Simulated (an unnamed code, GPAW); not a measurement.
All by GPAW, RPBE, RPA, without spin-orbit coupling, without spin polarisation; meshes and broadenings differ.

Question: Order these by static polarisability along x, highest first.
A. WS2 sheet (P-6m2), 3.0 Å² an atom
B. WSeS sheet (P3m1), 3.1 Å² an atom
C. MoSeS sheet (P3m1), 3.1 Å² an atom
D. SnSeS sheet (P3m1), 4.2 Å² an atom

Answer: C (6.64 Å), B (6.09 Å), A (5.55 Å), D (3.79 Å).

For reference: WSeS sheet, static polarisability 6.09 Å, strongest peak along the first axis at 4.01 eV; WS2 sheet, static polarisability 5.55 Å, strongest peak along the first axis at 3.15 eV; MoSeS sheet, static polarisability 6.64 Å, strongest peak along the first axis at 2.90 eV; SnSeS sheet, static polarisability 3.79 Å, strongest peak along the first axis at 4.90 eV.

Cells made by substitution are models, which may or may not match a known phase.

Measured cost of this study's runs, whether or not they are used above (RPBE, 3 atoms), on shared hosts:

| program | run | formula | k-mesh | cutoff | local-field cutoff | hardware | runs | wall time |
| --- | --- | --- | --- | --- | --- | --- | --- | --- |
| unnamed code | cell relaxation | WSeS; WS2; MoSeS | 8×8×1 | 420 eV | – | 1 thread of Arm Neoverse V2 | 3 | 19 to 30 s each |
| unnamed code | cell relaxation | SnSeS | 7×7×1 | 420 eV | – | 1 thread of Intel Xeon Platinum 8375C at 2.90GHz (Ice Lake) | 1 | 70 s |

Each time is that of one step. Some steps read the files of earlier runs, which need not all be listed here.
